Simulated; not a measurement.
# GaN (P6_3mc):Lu_Ga, thermodynamic levels from a 72-atom cell

Wanted: the transition levels of a substitutional impurity in GaN (P6_3mc), from a cell of 72 host atoms with 1 Ga taken out and 1 Lu put in.

Main program and level: unnamed code; place-levels on r2SCAN runs: charge-transition levels and formation energies with image-charge correction and potential alignment at the atomic sites; PAW set soft_1.

**What experiment says.**

For GaN, wurtzite (bulk w-GaN, literature, 300 K), “Vacancy defect in bulk and at (10overline10) surface of GaN: A combined first-principles theoretical and experimental analysis” (2017, arxiv:1710.05670) quotes earlier work: band gap (direct gap at Gamma) 3.4 eV [Rounded room-temperature literature value quoted in passing in the theory part].

## 1. Starting point

The cell holds 72 atoms: 35 Ga, 36 N and 1 Lu. Its edges and angles: a = 9.550 Å, b = 9.550 Å, c = 10.368 Å, α = 90.0°, β = 90.0°, γ = 120.0°. It derives from GaN (space group P6_3mc). Nearest the centre at fractional (0.444, 0.556, 0.500): Lu34 at 0.00 Å, N11 at 1.95 Å, N43 at 1.95 Å, N35 at 1.95 Å, N40 at 1.95 Å, Ga9 at 3.18 Å, Ga13 at 3.18 Å, Ga41 at 3.18 Å.

As a file:

```xyz
72
Lattice="9.5498 0.0000 0.0000 -4.7749 8.2704 0.0000 0.0000 0.0000 10.3677" Properties=species:S:1:pos:R:3 pbc="T T T"
Ga    1.5916    0.9189    2.5873
Ga    0.0000    1.8379    5.1792
N     1.5916    0.9189    4.5405
N     0.0000    1.8379    1.9486
Ga    1.5916    0.9189    7.7711
Ga    0.0000    1.8379   10.3630
N     1.5916    0.9189    9.7243
N     0.0000    1.8379    7.1324
Ga    0.0000    3.6757    2.5873
Ga   -1.5916    4.5947    5.1792
N     0.0000    3.6757    4.5405
N    -1.5916    4.5947    1.9486
Ga    0.0000    3.6757    7.7711
Ga   -1.5916    4.5947   10.3630
N     0.0000    3.6757    9.7243
N    -1.5916    4.5947    7.1324
Ga   -1.5916    6.4325    2.5873
Ga   -3.1833    7.3515    5.1792
N    -1.5916    6.4325    4.5405
N    -3.1833    7.3515    1.9486
Ga   -1.5916    6.4325    7.7711
Ga   -3.1833    7.3515   10.3630
N    -1.5916    6.4325    9.7243
N    -3.1833    7.3515    7.1324
Ga    4.7749    0.9189    2.5873
Ga    3.1833    1.8379    5.1792
N     4.7749    0.9189    4.5405
N     3.1833    1.8379    1.9486
Ga    4.7749    0.9189    7.7711
Ga    3.1833    1.8379   10.3630
N     4.7749    0.9189    9.7243
N     3.1833    1.8379    7.1324
Ga    3.1833    3.6757    2.5873
Lu    1.5916    4.5947    5.1792
N     3.1833    3.6757    4.5405
N     1.5916    4.5947    1.9486
Ga    3.1833    3.6757    7.7711
Ga    1.5916    4.5947   10.3630
N     3.1833    3.6757    9.7243
N     1.5916    4.5947    7.1324
Ga    1.5916    6.4325    2.5873
Ga    0.0000    7.3515    5.1792
N     1.5916    6.4325    4.5405
N     0.0000    7.3515    1.9486
Ga    1.5916    6.4325    7.7711
Ga    0.0000    7.3515   10.3630
N     1.5916    6.4325    9.7243
N     0.0000    7.3515    7.1324
Ga    7.9582    0.9189    2.5873
Ga    6.3665    1.8379    5.1792
N     7.9582    0.9189    4.5405
N     6.3665    1.8379    1.9486
Ga    7.9582    0.9189    7.7711
Ga    6.3665    1.8379   10.3630
N     7.9582    0.9189    9.7243
N     6.3665    1.8379    7.1324
Ga    6.3665    3.6757    2.5873
Ga    4.7749    4.5947    5.1792
N     6.3665    3.6757    4.5405
N     4.7749    4.5947    1.9486
Ga    6.3665    3.6757    7.7711
Ga    4.7749    4.5947   10.3630
N     6.3665    3.6757    9.7243
N     4.7749    4.5947    7.1324
Ga    4.7749    6.4325    2.5873
Ga    3.1833    7.3515    5.1792
N     4.7749    6.4325    4.5405
N     3.1833    7.3515    1.9486
Ga    4.7749    6.4325    7.7711
Ga    3.1833    7.3515   10.3630
N     4.7749    6.4325    9.7243
N     3.1833    7.3515    7.1324
```

Screening for the image-charge correction: ε∞ = (5.83, 5.83, 6.02), ε0 = (10.10, 10.10, 11.19), computed on the host (DFPT, PBEsol, on the r2SCAN cell), and a cell off the functional's own equilibrium shifts the ionic part.

The cell's shortest repeat is 9.5 Å.

## 2. What was run first

A transition level is the Fermi level at which two charge states cost the same, so each charge needs its own total energy, at its own relaxed structure.

Each atom starts 0.05 Å or so off its site in a random direction: a symmetric start keeps its symmetry, and would miss off-centre moves and Jahn–Teller distortions. Forces are taken at one point at (¼, ¼, ¼). The cell holds 1 electron more than the neutral one, with a uniform background that keeps it neutral on the whole. The electron count is odd, so at least one spin is unpaired; this run locks the moment at 1 μB.

The sampling was tested on the host first: at the k-points planned (1x1x1 shifted 0.25 0.25 0.25) its energy lies -0.023 eV an atom from the dense-mesh value, a large miss, so this sampling is coarse for the host.

One of the inputs; charge, spin and start change from state to state.

The input, qm1_M1.relax/input.yaml:

```yaml
crystal:
  lattice:
    - [9.54981763, 0.0, 0.0]
    - [-4.77490882, 8.27038467, 0.0]
    - [0.0, 0.0, 10.36766323]
  atoms:
    - { symbol: Ga, position: [0.22222222, 0.11111111, 0.24955312] }
    - { symbol: Ga, position: [0.11111111, 0.22222222, 0.49955312] }
    - { symbol: "N", position: [0.22222222, 0.11111111, 0.43794688] }
    - { symbol: "N", position: [0.11111111, 0.22222222, 0.18794688] }
    - { symbol: Ga, position: [0.22222222, 0.11111111, 0.74955312] }
    - { symbol: Ga, position: [0.11111111, 0.22222222, 0.99955312] }
    - { symbol: "N", position: [0.22222222, 0.11111111, 0.93794688] }
    - { symbol: "N", position: [0.11111111, 0.22222222, 0.68794688] }
    - { symbol: Ga, position: [0.22222222, 0.44444444, 0.24955312] }
    - { symbol: Ga, position: [0.11111111, 0.55555556, 0.49955312] }
    - { symbol: "N", position: [0.22222222, 0.44444444, 0.43794688] }
    - { symbol: "N", position: [0.11111111, 0.55555556, 0.18794688] }
    - { symbol: Ga, position: [0.22222222, 0.44444444, 0.74955312] }
    - { symbol: Ga, position: [0.11111111, 0.55555556, 0.99955312] }
    - { symbol: "N", position: [0.22222222, 0.44444444, 0.93794688] }
    - { symbol: "N", position: [0.11111111, 0.55555556, 0.68794688] }
    - { symbol: Ga, position: [0.22222222, 0.77777778, 0.24955312] }
    - { symbol: Ga, position: [0.11111111, 0.88888889, 0.49955312] }
    - { symbol: "N", position: [0.22222222, 0.77777778, 0.43794688] }
    - { symbol: "N", position: [0.11111111, 0.88888889, 0.18794688] }
    - { symbol: Ga, position: [0.22222222, 0.77777778, 0.74955312] }
    - { symbol: Ga, position: [0.11111111, 0.88888889, 0.99955312] }
    - { symbol: "N", position: [0.22222222, 0.77777778, 0.93794688] }
    - { symbol: "N", position: [0.11111111, 0.88888889, 0.68794688] }
    - { symbol: Ga, position: [0.55555556, 0.11111111, 0.24955312] }
    - { symbol: Ga, position: [0.44444444, 0.22222222, 0.49955312] }
    - { symbol: "N", position: [0.55555556, 0.11111111, 0.43794688] }
    - { symbol: "N", position: [0.44444444, 0.22222222, 0.18794688] }
    - { symbol: Ga, position: [0.55555556, 0.11111111, 0.74955312] }
    - { symbol: Ga, position: [0.44444444, 0.22222222, 0.99955312] }
    - { symbol: "N", position: [0.55555556, 0.11111111, 0.93794688] }
    - { symbol: "N", position: [0.44444444, 0.22222222, 0.68794688] }
    - { symbol: Ga, position: [0.55555556, 0.44444444, 0.24955312] }
    - { symbol: Lu, position: [0.44444444, 0.55555556, 0.49955312] }
    - { symbol: "N", position: [0.55555556, 0.44444444, 0.43794688] }
    - { symbol: "N", position: [0.44444444, 0.55555556, 0.18794688] }
    - { symbol: Ga, position: [0.55555556, 0.44444444, 0.74955312] }
    - { symbol: Ga, position: [0.44444444, 0.55555556, 0.99955312] }
    - { symbol: "N", position: [0.55555556, 0.44444444, 0.93794688] }
    - { symbol: "N", position: [0.44444444, 0.55555556, 0.68794688] }
    - { symbol: Ga, position: [0.55555556, 0.77777778, 0.24955312] }
    - { symbol: Ga, position: [0.44444444, 0.88888889, 0.49955312] }
    - { symbol: "N", position: [0.55555556, 0.77777778, 0.43794688] }
    - { symbol: "N", position: [0.44444444, 0.88888889, 0.18794688] }
    - { symbol: Ga, position: [0.55555556, 0.77777778, 0.74955312] }
    - { symbol: Ga, position: [0.44444444, 0.88888889, 0.99955312] }
    - { symbol: "N", position: [0.55555556, 0.77777778, 0.93794688] }
    - { symbol: "N", position: [0.44444444, 0.88888889, 0.68794688] }
    - { symbol: Ga, position: [0.88888889, 0.11111111, 0.24955312] }
    - { symbol: Ga, position: [0.77777778, 0.22222222, 0.49955312] }
    - { symbol: "N", position: [0.88888889, 0.11111111, 0.43794688] }
    - { symbol: "N", position: [0.77777778, 0.22222222, 0.18794688] }
    - { symbol: Ga, position: [0.88888889, 0.11111111, 0.74955312] }
    - { symbol: Ga, position: [0.77777778, 0.22222222, 0.99955312] }
    - { symbol: "N", position: [0.88888889, 0.11111111, 0.93794688] }
    - { symbol: "N", position: [0.77777778, 0.22222222, 0.68794688] }
    - { symbol: Ga, position: [0.88888889, 0.44444444, 0.24955312] }
    - { symbol: Ga, position: [0.77777778, 0.55555556, 0.49955312] }
    - { symbol: "N", position: [0.88888889, 0.44444444, 0.43794688] }
    - { symbol: "N", position: [0.77777778, 0.55555556, 0.18794688] }
    - { symbol: Ga, position: [0.88888889, 0.44444444, 0.74955312] }
    - { symbol: Ga, position: [0.77777778, 0.55555556, 0.99955312] }
    - { symbol: "N", position: [0.88888889, 0.44444444, 0.93794688] }
    - { symbol: "N", position: [0.77777778, 0.55555556, 0.68794688] }
    - { symbol: Ga, position: [0.88888889, 0.77777778, 0.24955312] }
    - { symbol: Ga, position: [0.77777778, 0.88888889, 0.49955312] }
    - { symbol: "N", position: [0.88888889, 0.77777778, 0.43794688] }
    - { symbol: "N", position: [0.77777778, 0.88888889, 0.18794688] }
    - { symbol: Ga, position: [0.88888889, 0.77777778, 0.74955312] }
    - { symbol: Ga, position: [0.77777778, 0.88888889, 0.99955312] }
    - { symbol: "N", position: [0.88888889, 0.77777778, 0.93794688] }
    - { symbol: "N", position: [0.77777778, 0.88888889, 0.68794688] }
  host:
    repeats: [3, 3, 2]
    atoms:
      - { symbol: Ga, position: [0.66666667, 0.33333333, 0.49910624] }
      - { symbol: Ga, position: [0.33333333, 0.66666667, 0.99910624] }
      - { symbol: "N", position: [0.66666667, 0.33333333, 0.87589376] }
      - { symbol: "N", position: [0.33333333, 0.66666667, 0.37589376] }
total_charge: -1
basis:
  ecutwfc: 500
  xc_grid: 2
hamiltonian:
  xc: r2scan
  pseudopotentials: { kind: paw, paw: { folder: soft_1 } }
kpoints:
  mp_grid: { grid: [1, 1, 1], shift: [0.25, 0.25, 0.25] }
magnetization:
  spin_polarized: true
  initial_magnetization: 1
  spin_locking: { lock_magnetization: hard }
scf:
  occupations: { method: fixed }
  max_iter: 60
output:
  forces: true
  charged_corrections:
    epsilon: [5.83, 5.83, 6.02]
    static_epsilon: [10.1, 10.1, 11.19]
    defect_position: [0.444444, 0.555556, 0.499553]
relax:
  f_tol: 0.02
  max_steps: 80
  random_displacement: { amplitude: 0.05, seed: 1547 }
checkpoint:
  write: "../qm1_M1.relax.run"
  compress: false
  write_wavefunctions: true
  write_every: 100000
```

Started as:

```bash
> dft run input.yaml --threads 4 --pin off --max-ram 15073MiB --backend cpu --events-out ev --progress --plain --runs-dir out
```

The relaxed structure is kept and the sampling changed to a 2×2×2 shifted mesh.

The run of this state that the levels use, under r2SCAN:

The input, qm1_M1.point/input.yaml:

```yaml
crystal:
  checkpoint: "../qm1_M1.relax.run"
  host: checkpoint
total_charge: -1
basis:
  ecutwfc: 500
  xc_grid: 2
hamiltonian:
  xc: r2scan
  pseudopotentials: { kind: paw, paw: { folder: soft_1 } }
kpoints:
  mp_grid: { grid: [2, 2, 2], shift: [0.5, 0.5, 0.5] }
magnetization:
  spin_polarized: true
  initial_magnetization: 1
  spin_locking: { lock_magnetization: hard }
scf:
  occupations: { method: fermi_dirac, width: 0.01 }
  max_iter: 60
output:
  forces: true
  eigenvalues: true
  charged_corrections:
    epsilon: [5.83, 5.83, 6.02]
    static_epsilon: [10.1, 10.1, 11.19]
    defect_position: [0.444444, 0.555556, 0.499553]
  eigenstates: { localisation: true }
  populations: true
  efg: {}
  band_densities: [{ bands: [v1, v1] }, { bands: [c1, c1] }]
  write_density: true
  write_potential: true
  volumetric_format: npy
checkpoint:
  read: "../qm1_M1.relax.run"
  write: "../qm1_M1.point.run"
  compress: false
  write_wavefunctions: false
  write_every: 100000
```

Relaxations under r2SCAN at one point at (¼, ¼, ¼); times on 4 threads of Arm Neoverse V1, shared host:

| charge | moment (μB) | occupations | outcome | steps | largest displacement against the far atoms (Å) | time |
| --- | --- | --- | --- | --- | --- | --- |
| −1 | 1 | fixed | converged | 6 | 0.18 | 9.8 min |
| 0 | 0 | fixed | converged | 5 | 0.19 | 4.1 min |
| +1 | 1 | fixed | converged | 7 | 0.21 | 16 min |

Single points under r2SCAN at a 2×2×2 shifted mesh; times on 4 threads of Arm Neoverse V1, shared host:

| charge | moment (μB) | occupations | outcome | time |
| --- | --- | --- | --- | --- |
| −1 | 1 | fermi-dirac | converged | 11 min |
| 0 | 0 | fermi-dirac | converged | 4.6 min |
| +1 | 1 | fermi-dirac | converged | 12 min |

Distances (Å) from Lu34 to the nearest atoms after relaxation with r2SCAN:

| charge | moment (μB) | 1. | 2. | 3. | 4. | 5. | 6. |
| --- | --- | --- | --- | --- | --- | --- | --- |
| −1 | 1 | N 2.12 | N 2.12 | N 2.12 | N 2.14 | N 3.17 | Ga 3.21 |
| 0 | 0 | N 2.12 | N 2.12 | N 2.12 | N 2.14 | N 3.17 | Ga 3.21 |
| +1 | 1 | N 2.13 | N 2.13 | N 2.13 | N 2.14 | N 3.14 | Ga 3.20 |

[end of part 1 of 2]

[Logs are printed without paths, hosts, clocks, repeated set-up lines and the standing remarks that a program may print on its own settings, such as how far it seeks lower states.]

[Hosts, paths, dates, database ids (printed as entryN), source tags and the programs' standing remarks are cut or masked in the printed files.]

[Where a table of states has a column of steps, it counts the stored structures, which are thinned; the runs took as many ionic steps or more.]

[A defect's name tells the site on which it was built; relaxed atoms can leave that site.]

[For some hosts the program warned that the k-mesh of the response run may be too coarse for force constants and the static dielectric constant; such warnings are not shown here.]
